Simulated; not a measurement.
**Cost against accuracy in the optics of SnS2 (model structure)**

How far do the settings move the optical read-outs of SnS2 (model structure)? The cell was made here by substitution or stacking, whether or not such a phase is known.

Calculated with an electronic-structure code; DFT, PBE, plane-wave PAW, default files, scalar-relativistic, independent-particle optical response without local fields.

Report form: the programs' logs are mostly left out.

### 1. The starting structure

The cell holds 3 atoms: 1 Sn and 2 S. Its edges and angles: a = 3.668 Å, b = 3.668 Å, c = 29.711 Å, α = 90.0°, β = 90.0°, γ = 90.0°. All Ge replaced by Sn in a single layer of GeS2. Vacuum lies along c. The height across the vacuum is the one that the program set for its solve, not the one typed.

### 2. Relaxation

Spectra hang on bond lengths, so the cell is first brought to its minimum.

This step: DFT, PBE, plane-wave PAW, default files, scalar-relativistic, relaxation.

Input file input.yaml:

```yaml
crystal:
  lattice:
    - [3.66805766, 0.0, 0.0]
    - [0.0, 3.66805766, 0.0]
    - [0.0, 0.0, 18.80997154]
  atoms:
    - { symbol: Sn, position: [0.0, 0.5, 0.5] }
    - { symbol: S, position: [0.0, 0.0, 0.57856416] }
    - { symbol: S, position: [0.5, 0.5, 0.42143584] }
  periodic: [true, true, false]
kpoints:
  mp_grid: { grid: [7, 7, 1] }
scf:
  occupations: { method: fermi_dirac, width: 0.05 }
hamiltonian:
  xc: pbe
  pseudopotentials: { kind: paw }
output:
  forces: true
  stress: true
relax:
  f_tol: 0.02
  max_steps: 50
  cell: {}
```

Run with:

```bash
$ dft run input.yaml --threads 4 --pin off --max-ram 8192MiB --backend cpu --events-out ev --progress --plain --runs-dir out
```

It took 6.7 s on 4 threads of Intel Xeon 6975P-C (Granite Rapids), shared host; peak memory 0.64 GiB.

With the open boundary the program solves in a cell lengthened to 29.7 Å along the normal; volumes below are of that cell.

Step by step:

| step | energy less that of the first step (eV) | largest force component (eV/Å) | volume (Å³) |
| --- | --- | --- | --- |
| 1 | 0.0000 | 1.2818 | 399.75 |
| 2 | -0.1512 | 0.2428 | 410.95 |
| 3 | -0.1689 | 0.0300 | 421.07 |
| 4 | -0.1702 | 0.0031 | 425.97 |
| 5* | -0.1714 | 0.0042 | 425.97 |

Relaxation steps marked * repeat the geometry before them on a plane-wave basis chosen anew for their cell, so energy and pressure can jump there.

The run keeps the 8 symmetry operations that it works with, so distortions that break them were not tested.

| cell as run | before | after | change |
| --- | --- | --- | --- |
| a (Å) | 3.668 | 3.786 | +3.2 % |
| b (Å) | 3.668 | 3.786 | +3.2 % |

The atoms that moved most (Å, along periodic axes as changes of fractional coordinates times the final cell, across vacuum about the mean position):

| atom | dx | dy | dz | length |
| --- | --- | --- | --- | --- |
| S2 | 0.000 | 0.000 | 0.061 | 0.061 |
| S3 | 0.000 | 0.000 | -0.061 | 0.061 |

Final coordinates:

```xyz
3
Lattice="3.7864 0.0000 0.0000 0.0000 3.7864 0.0000 0.0000 0.0000 29.7112" Properties=species:S:1:pos:R:3
Sn    0.0000    1.8932    9.4050
S     0.0000    0.0000   10.9436
S     1.8932    1.8932    7.8663
```

The relaxation ends with a largest force component of 0.0042 eV/Å.

### 3. Spectrum

The spectrum is a sum over vertical transitions between filled and empty bands at the fixed density, so many empty bands are needed.

This step: DFT, PBE, plane-wave PAW, default files, scalar-relativistic, independent-particle optical response without local fields.

Input file input.yaml:

```yaml
crystal:
  lattice:
    - [3.7864411339, 0.0, 0.0]
    - [0.0, 3.7864411339, 0.0]
    - [0.0, 0.0, 18.08]
  atoms:
    - { symbol: Sn, position: [0.0, 0.5, 0.5] }
    - { symbol: S, position: [0.0, 0.0, 0.5851019182] }
    - { symbol: S, position: [0.5, 0.5, 0.4148980818] }
kpoints:
  mp_grid: { grid: [7, 7, 1] }
scf:
  occupations: { method: fixed }
hamiltonian:
  xc: pbe
  pseudopotentials: { kind: paw }
output:
  optics:
    e_range: [0, 12]
    de: 0.05
    sigma: 0.1
    nscf_kmesh: { grid: [12, 12, 1] }
    bands: { spectra_wanted_up_to: 12 }
```

Run time: 13 s. Hardware: 4 threads; peak memory 0.99 GiB.

Read-outs, printed or worked out from the files:

- static polarisability along x: 2.514 Å
- onset (0.5 % absorbance, or the direct gap if higher): 1.700 eV
- strongest absorbance peak: 4.900 eV
- peak absorbance: 17.83 %
- least direct gap on the mesh: 1.695 eV
- bands summed: 47
- spectra valid up to: 16.63 eV
- program's estimate of the k-sum error in Im epsilon: 0.06 %
- electrons in the f-sum: 15.15

The absorbance of the free sheet, E ∥ x or y has structure finer than the step of the table below, so its rows give means over 0.25 eV, whole bins alone (the curve runs from 0 to 12 eV). Peaks (eV: height): 4.050: 16.1, 4.900: 17.8, 5.600: 12.5, 6.600: 14.0, 7.950: 14.5, 9.150: 11.8, 10.900: 10.5.

The absorbance of the free sheet, E ∥ x or y by photon energy; means over each step:

photon energy (eV), absorbance of the free sheet, E ∥ x or y (%) and a bar:
```
     1.25        0.0 
     1.50        0.0 
     1.75        0.7 ##
     2.00        1.5 ###
     2.25        0.7 ##
     2.50        0.4 #
     2.75        0.3 #
     3.00        0.6 #
     3.25        1.0 ##
     3.50        1.1 ##
     3.75        5.3 ###########
     4.00       14.4 ##############################
     4.25       10.4 ######################
     4.50        6.2 #############
     4.75       11.9 #########################
     5.00       14.4 ##############################
     5.25        9.7 ####################
     5.50       12.1 #########################
     5.75        9.3 ###################
     6.00        5.0 ##########
     6.25        6.9 ##############
     6.50       12.4 ##########################
     6.75       10.9 #######################
     7.00       10.0 #####################
     7.25       10.1 #####################
     7.50       11.4 ########################
     7.75       11.7 ########################
     8.00       13.7 #############################
     8.25       11.8 ########################
     8.50        8.4 ##################
     8.75        7.6 ################
     9.00        9.3 ###################
     9.25       10.9 #######################
     9.50        7.4 ###############
     9.75        6.5 #############
    10.00        5.9 ############
    10.25        5.7 ############
    10.50        6.5 ##############
    10.75        9.1 ###################
    11.00        9.6 ####################
    11.25        7.7 ################
    11.50        5.9 ############
    11.75        4.8 ##########
```

### 4. Settings drawn wide

Against step 3, at the same geometry, the cutoff changes.

A run with unusual but legal settings.

Edit input.yaml of step 3 so:

```diff
@@ -23 +23,3 @@
     bands: { spectra_wanted_up_to: 12 }
+basis:
+  ecutwfc: "800 eV"
```

A higher cutoff as a rule lowers the total energy; the question is whether the property still moves.

It took 28 s on 4 threads; peak memory 1.6 GiB; 1.8 min of CPU time.

Read-outs, printed or worked out from the files:

- static polarisability along x: 2.515 Å
- peak absorbance: 17.84 %
- spectra valid up to: 16.65 eV
- program's estimate of the k-sum error in Im epsilon: 0.23 %

The absorbance of the free sheet has structure finer than the step of the table below, so its rows give means over 0.5 eV, whole bins alone (the curve runs from 0 to 12 eV). Peaks (eV: height): base run 4.05: 16.1, 4.90: 17.8, 5.60: 12.5, 6.60: 14.0, 7.95: 14.5, 9.15: 11.8, 10.90: 10.5; settings drawn wide 4.05: 16.1, 4.90: 17.8, 5.60: 12.5, 6.60: 14.0, 7.95: 14.3, 9.20: 11.7, 10.90: 10.5.

The runs together. Table of absorbance of the free sheet by photon energy; means over each step:

```csv
photon energy (eV),base run (%),settings drawn wide (%)
1.0,0,0
1.5,0.122,0.122
2.0,1.24,1.24
2.5,0.406,0.407
3.0,0.686,0.687
3.5,1.37,1.37
4.0,12.4,12.4
4.5,7.34,7.34
5.0,13.4,13.4
5.5,11.3,11.3
6.0,5.83,5.84
6.5,11.2,11.2
7.0,10.0,10.1
7.5,11.2,11.1
8.0,12.8,12.8
8.5,8.89,8.86
9.0,9.43,9.45
9.5,7.84,7.84
10.0,5.98,5.97
10.5,6.76,6.78
11.0,9.30,9.28
11.5,6.03,6.03
```

The static polarisability stays at 2.51 Å, the least direct gap stays at 1.70 eV, the onset stays at 1.70 eV and the strongest peak stays at 4.90 eV, at 2.1 times the base run's time.

### 5. A changed input

In this try the input is made faulty on purpose, to show what that does.

input.yaml, the sections that differ from step 4:

```yaml
scf:
  occupations: { method: fixed }
  max_iter: 60
output:
  optics:
    e_range: [0, 12]
    de: 0.05
    sigma: 0.05
    nscf_kmesh: { grid: [4, 4, 1] }
    bands: { spectra_wanted_up_to: 12 }
    kdotp_interpolation: "off"
# crystal, kpoints, hamiltonian: as in step 4
# basis: removed
```

The job ended after 3.4 s (4 threads; peak memory 0.6 GiB; 11 s of CPU time).

The run finished. A setting was moved off its sound value on purpose, so it serves as a test and not as the result.

The fault put into the input: a coarse mesh summed at its points with narrow lines (output.optics.kdotp_interpolation = "off", output.optics.nscf_kmesh.grid = [4, 4, 1] and output.optics.sigma = 0.05).

The cure is to go back to the base run's input.

The static polarisability goes from 2.51 to 3.08 Å and the least direct gap stays at 1.70 eV, in 26 % of the base run's time. The lines are 0.05 eV wide here and 0.1 eV there, which moves peaks by itself.

The runs together. Absorbance of the free sheet against photon energy; read off at these points:

| photon energy (eV) | sound run (%) | this run (%) |
| --- | --- | --- |
| 1.250 | 0 | 0 |
| 1.500 | 0.00238 | 0 |
| 1.750 | 0.773 | 2.46 |
| 2.000 | 1.75 | 6.92 |
| 2.250 | 0.674 | 0 |
| 2.500 | 0.363 | 0 |
| 2.750 | 0.327 | 0.805 |
| 3.000 | 0.589 | 2.0e-4 |
| 3.250 | 1.08 | 0.121 |
| 3.500 | 1.07 | 2.45 |
| 3.750 | 4.53 | 27.7 |
| 3.800 | 7.56 | 35.2 |
| 4.000 | 15.2 | 32.3 |
| 4.050 | 16.1 | 43.2 |
| 4.250 | 9.93 | 0.0473 |
| 4.500 | 5.92 | 0 |
| 4.750 | 12.1 | 22.7 |
| 4.900 | 17.8 | 15.5 |
| 5.000 | 14.5 | 1.33 |
| 5.250 | 9.07 | 6.29 |
| 5.500 | 12.3 | 3.37 |
| 5.750 | 9.36 | 17.6 |
| 6.000 | 4.66 | 0.602 |
| 6.250 | 6.54 | 11.2 |
| 6.500 | 12.9 | 14.9 |
| 6.600 | 14.0 | 15.3 |
| 6.750 | 10.5 | 2.13 |
| 7.000 | 9.95 | - |
| 7.250 | 9.55 | - |
| 7.500 | 11.1 | - |
| 7.650 | 12.7 | - |
| 7.750 | 10.9 | - |
| 7.950 | 14.5 | - |
| 8.000 | 14.4 | - |
| 8.250 | 12.1 | - |
| 8.500 | 8.14 | - |
| 8.750 | 7.70 | - |
| 9.000 | 9.14 | - |
| 9.250 | 11.4 | - |
| 9.500 | 7.18 | - |
| 9.750 | 6.43 | - |
| 10.000 | 5.84 | - |
| 10.250 | 5.72 | - |
| 10.500 | 6.53 | - |
| 10.750 | 9.19 | - |
| 11.000 | 9.84 | - |
| 11.250 | 7.78 | - |
| 11.500 | 5.90 | - |
| 11.750 | 4.82 | - |
| 12.000 | 3.77 | - |

### 6. Spin-orbit coupling

Spin-orbit coupling splits p, d and f bands, most on heavy atoms, and doubles the states to solve for.

This step: DFT, PBE, plane-wave PAW, default files, with spin-orbit coupling, independent-particle optical response without local fields.

input.yaml, the sections that differ from step 5:

```yaml
scf:
  occupations: { method: fixed }
hamiltonian:
  xc: pbe
  pseudopotentials: { kind: paw_fr }
magnetization:
  noncollinear: true
  spin_orbit: true
output:
  optics:
    e_range: [0, 12]
    de: 0.05
    sigma: 0.1
    nscf_kmesh: { grid: [12, 12, 1] }
    bands: { spectra_wanted_up_to: 12 }
# crystal, kpoints: as in step 5
```

The job ended after 66 s (4 threads; peak memory 2.3 GiB; 4.3 min of CPU time).

Numbers from this step:

```
static polarisability along x                         : 2.516 Å
onset (0.5 % absorbance, or the direct gap if higher) : 1.703 eV
strongest absorbance peak                             : 4.881 eV
peak absorbance                                       : 16.78 %
least direct gap on the mesh                          : 1.679 eV
bands summed                                          : 92
spectra valid up to                                   : 16.43 eV
program's estimate of the k-sum error in Im epsilon   : 0.17 %
electrons in the f-sum                                : 15.08
```

The absorbance of the free sheet has structure finer than the step of the table below, so its rows give means over 0.5 eV, whole bins alone (the curve runs from 0 to 12 eV). Peaks (eV: height): base run 4.05: 16.1, 4.90: 17.8, 5.60: 12.5, 6.60: 14.0, 7.95: 14.5, 9.15: 11.8, 10.90: 10.5; spin-orbit coupling 4.10: 15.8, 4.90: 16.7, 5.60: 12.1, 6.55: 13.5, 8.00: 14.4, 9.20: 11.9, 10.90: 10.2.

The runs together. Table of absorbance of the free sheet by photon energy; means over each step:

| photon energy (eV) | base run (%) | spin-orbit coupling (%) |
| --- | --- | --- |
| 1.0 | 0 | 0 |
| 1.5 | 0.122 | 0.120 |
| 2.0 | 1.24 | 1.25 |
| 2.5 | 0.406 | 0.413 |
| 3.0 | 0.686 | 0.703 |
| 3.5 | 1.37 | 1.45 |
| 4.0 | 12.4 | 12.2 |
| 4.5 | 7.34 | 7.79 |
| 5.0 | 13.4 | 13.0 |
| 5.5 | 11.3 | 11.3 |
| 6.0 | 5.83 | 6.32 |
| 6.5 | 11.2 | 11.0 |
| 7.0 | 10.0 | 9.62 |
| 7.5 | 11.2 | 11.0 |
| 8.0 | 12.8 | 13.1 |
| 8.5 | 8.89 | 8.95 |
| 9.0 | 9.43 | 9.44 |
| 9.5 | 7.84 | 7.87 |
| 10.0 | 5.98 | 5.99 |
| 10.5 | 6.76 | 6.78 |
| 11.0 | 9.30 | 9.23 |
| 11.5 | 6.03 | 6.03 |

The static polarisability hardly moves (2.514 to 2.516 Å), the least direct gap goes from 1.70 to 1.68 eV, the onset stays at 1.70 eV and the strongest peak goes from 4.90 to 4.88 eV, at 5.0 times the base run's time.

### 7. Coarser mesh, 6×6×1

A change of the response mesh tests the sum over the zone.

This step: DFT, PBE, plane-wave PAW, default files, scalar-relativistic, independent-particle optical response without local fields.

input.yaml, the sections that differ from step 6:

```yaml
hamiltonian:
  xc: pbe
  pseudopotentials: { kind: paw }
output:
  optics:
    e_range: [0, 12]
    de: 0.05
    sigma: 0.1
    nscf_kmesh: { grid: [6, 6, 1] }
    bands: { spectra_wanted_up_to: 12 }
# crystal, kpoints, scf: as in step 6
# magnetization: removed
```

Run time: 4.8 s. Hardware: 4 threads; peak memory 0.94 GiB.

This step gave:

| Property | Result |
| --- | --- |
| static polarisability along x | 2.514 Å |
| onset (0.5 % absorbance, or the direct gap if higher) | 1.701 eV |
| strongest absorbance peak | 4.901 eV |
| peak absorbance | 17.84 % |
| least direct gap on the mesh | 1.695 eV |
| bands summed | 47 |
| spectra valid up to | 16.64 eV |
| program's estimate of the k-sum error in Im epsilon | 0.19 % |
| electrons in the f-sum | 15.15 |

The absorbance of the free sheet has structure finer than the step of the table below, so its rows give means over 0.25 eV, whole bins alone (the curve runs from 0 to 12 eV). Peaks (eV: height): base run 4.050: 16.1, 4.900: 17.8, 5.600: 12.5, 6.600: 14.0, 7.950: 14.5, 9.150: 11.8, 10.900: 10.5; coarser mesh, 6×6×1 4.050: 16.1, 4.900: 17.8, 5.600: 12.5, 6.600: 14.0, 7.950: 14.5, 9.150: 11.8, 10.900: 10.5.

The runs together. Absorbance of the free sheet against photon energy; means over each step:

```csv
photon energy (eV),base run (%),"coarser mesh, 6×6×1 (%)"
1.25,0,0
1.50,0.0277,0.0275
1.75,0.741,0.740
2.00,1.52,1.52
2.25,0.726,0.727
2.50,0.374,0.375
2.75,0.334,0.335
3.00,0.644,0.645
3.25,1.05,1.05
3.50,1.07,1.07
3.75,5.28,5.27
4.00,14.4,14.4
4.25,10.4,10.4
4.50,6.18,6.18
4.75,11.9,11.9
5.00,14.4,14.4
5.25,9.73,9.73
5.50,12.1,12.1
5.75,9.29,9.29
6.00,5.04,5.04
6.25,6.87,6.87
6.50,12.4,12.4
6.75,10.9,10.9
7.00,10.0,10.0
7.25,10.1,10.1
7.50,11.4,11.3
7.75,11.7,11.7
8.00,13.7,13.7
8.25,11.8,11.8
8.50,8.42,8.42
8.75,7.64,7.65
9.00,9.27,9.29
9.25,10.9,10.9
9.50,7.38,7.39
9.75,6.47,6.47
10.00,5.91,5.91
10.25,5.67,5.67
10.50,6.51,6.51
10.75,9.09,9.08
11.00,9.62,9.62
11.25,7.72,7.71
11.50,5.94,5.94
11.75,4.76,4.76
```

The static polarisability stays at 2.51 Å, the least direct gap stays at 1.70 eV, the onset stays at 1.70 eV and the strongest peak stays at 4.90 eV, in 36 % of the base run's time.

### 8. Scissors of 0.5 eV

The gap is opened by hand; the transitions move up and the static response falls.

Edit input.yaml of step 7 so:

```diff
@@ -21,3 +21,4 @@
     sigma: 0.1
-    nscf_kmesh: { grid: [6, 6, 1] }
+    scissors: 0.5
+    nscf_kmesh: { grid: [12, 12, 1] }
     bands: { spectra_wanted_up_to: 12 }
```

It took 10 s on 4 threads; peak memory 0.97 GiB.

This step gave:

* static polarisability along x: 2.285 Å
* onset (0.5 % absorbance, or the direct gap if higher): 2.195 eV
* strongest absorbance peak: 5.400 eV
* peak absorbance: 19.26 %
* least direct gap on the mesh: 2.195 eV
* bands summed: 44
* spectra valid up to: 16.06 eV
* program's estimate of the k-sum error in Im epsilon: 0.07 %
* electrons in the f-sum: 14.92

The absorbance of the free sheet has structure finer than the step of the table below, so its rows give means over 0.25 eV, whole bins alone (the curve runs from 0 to 12 eV). Peaks (eV: height): base run 4.050: 16.1, 4.900: 17.8, 5.600: 12.5, 6.600: 14.0, 7.950: 14.5, 9.150: 11.8, 10.900: 10.5; scissors of 0.5 eV 4.550: 17.7, 5.400: 19.3, 6.100: 13.5, 7.100: 14.9, 8.450: 15.2, 9.650: 12.4, 11.400: 10.9.

The runs together. Absorbance of the free sheet against photon energy; means over each step:

| photon energy (eV) | base run (%) | scissors of 0.5 eV (%) |
| --- | --- | --- |
| 1.25 | 0 | 0 |
| 1.50 | 0.0277 | 0 |
| 1.75 | 0.741 | 0 |
| 2.00 | 1.52 | 0.0362 |
| 2.25 | 0.726 | 0.946 |
| 2.50 | 0.374 | 1.89 |
| 2.75 | 0.334 | 0.887 |
| 3.00 | 0.644 | 0.449 |
| 3.25 | 1.05 | 0.395 |
| 3.50 | 1.07 | 0.750 |
| 3.75 | 5.28 | 1.21 |
| 4.00 | 14.4 | 1.22 |
| 4.25 | 10.4 | 5.91 |
| 4.50 | 6.18 | 15.9 |
| 4.75 | 11.9 | 11.5 |
| 5.00 | 14.4 | 6.82 |
| 5.25 | 9.73 | 13.0 |
| 5.50 | 12.1 | 15.6 |
| 5.75 | 9.29 | 10.6 |
| 6.00 | 5.04 | 13.0 |
| 6.25 | 6.87 | 10.0 |
| 6.50 | 12.4 | 5.43 |
| 6.75 | 10.9 | 7.37 |
| 7.00 | 10.0 | 13.2 |
| 7.25 | 10.1 | 11.6 |
| 7.50 | 11.4 | 10.7 |
| 7.75 | 11.7 | 10.8 |
| 8.00 | 13.7 | 12.0 |
| 8.25 | 11.8 | 12.3 |
| 8.50 | 8.42 | 14.4 |
| 8.75 | 7.64 | 12.4 |
| 9.00 | 9.27 | 8.87 |
| 9.25 | 10.9 | 8.04 |
| 9.50 | 7.38 | 9.73 |
| 9.75 | 6.47 | 11.4 |
| 10.00 | 5.91 | 7.74 |
| 10.25 | 5.67 | 6.78 |
| 10.50 | 6.51 | 6.19 |
| 10.75 | 9.09 | 5.93 |
| 11.00 | 9.62 | 6.80 |
| 11.25 | 7.72 | 9.47 |
| 11.50 | 5.94 | 10.0 |
| 11.75 | 4.76 | 8.03 |

The static polarisability goes from 2.51 to 2.28 Å, the least direct gap goes from 1.70 to 2.20 eV, the onset goes from 1.70 to 2.20 eV and the strongest peak goes from 4.90 to 5.40 eV, in 77 % of the base run's time.

### 9. Cost and result

Missteps, static runs and runs along another axis are left out of this table.

Times are for 4 threads of Intel Xeon 6975P-C (Granite Rapids), shared host. Results by setting:

```csv
no.,run,least direct gap on the mesh (eV),"onset (0.5 % absorbance, or the direct gap if higher) (eV)",static polarisability along x (Å),strongest absorbance peak (eV),time,memory (GiB)
1,spectrum,1.695,1.700,2.514,4.900,13 s,0.99
2,settings drawn wide,1.695,1.700,2.515,4.900,28 s,1.6
3,spin-orbit coupling,1.679,1.703,2.516,4.881,66 s,2.3
4,"coarser mesh, 6×6×1",1.695,1.701,2.514,4.901,4.8 s,0.94
5,scissors of 0.5 eV,2.195,2.195,2.285,5.400,10 s,0.97
```

### 10. Results

```
static polarisability along x                         : 2.51 Å
onset (0.5 % absorbance, or the direct gap if higher) : 1.70 eV
strongest absorbance peak                             : 4.90 eV
peak absorbance                                       : 17.8 %
```

**Reading.** The static polarisability, missteps apart, moves most in “scissors of 0.5 eV” (-9 %). It changes by under 1 % in “spin-orbit coupling”, “coarser mesh, 6×6×1” and “settings drawn wide”. In the base run the highest peak of the absorbance is 17.8 % of normally incident light, at 4.90 eV (E ∥ x, up to 12 eV). Across the runs of step 9 the least direct gap on the mesh runs from 1.68 eV (spin-orbit coupling) to 2.20 eV (scissors of 0.5 eV), while the wall time spans a factor of 14. Excitons and phonon-assisted transitions are missing, and so are local fields; PBE gaps are as a rule too small, which pulls the onset down and the polarisability up. In the base run ε includes the program's bounded estimate of what the bands above those summed add. Spin-orbit coupling is left out of the base run although heavy atoms are present. In the base run the cell is 18.1 Å high, and the in-plane polarisability is (ε − 1) times that height over 4π; a run in another cell uses its own height.

[Logs are printed without paths, hosts, clocks, repeated set-up lines and the standing remarks that a program may print on its own settings, such as how far it seeks lower states.]

[Hosts, paths, dates, database ids (printed as entryN), source tags and the programs' standing remarks are cut or masked in the printed files.]
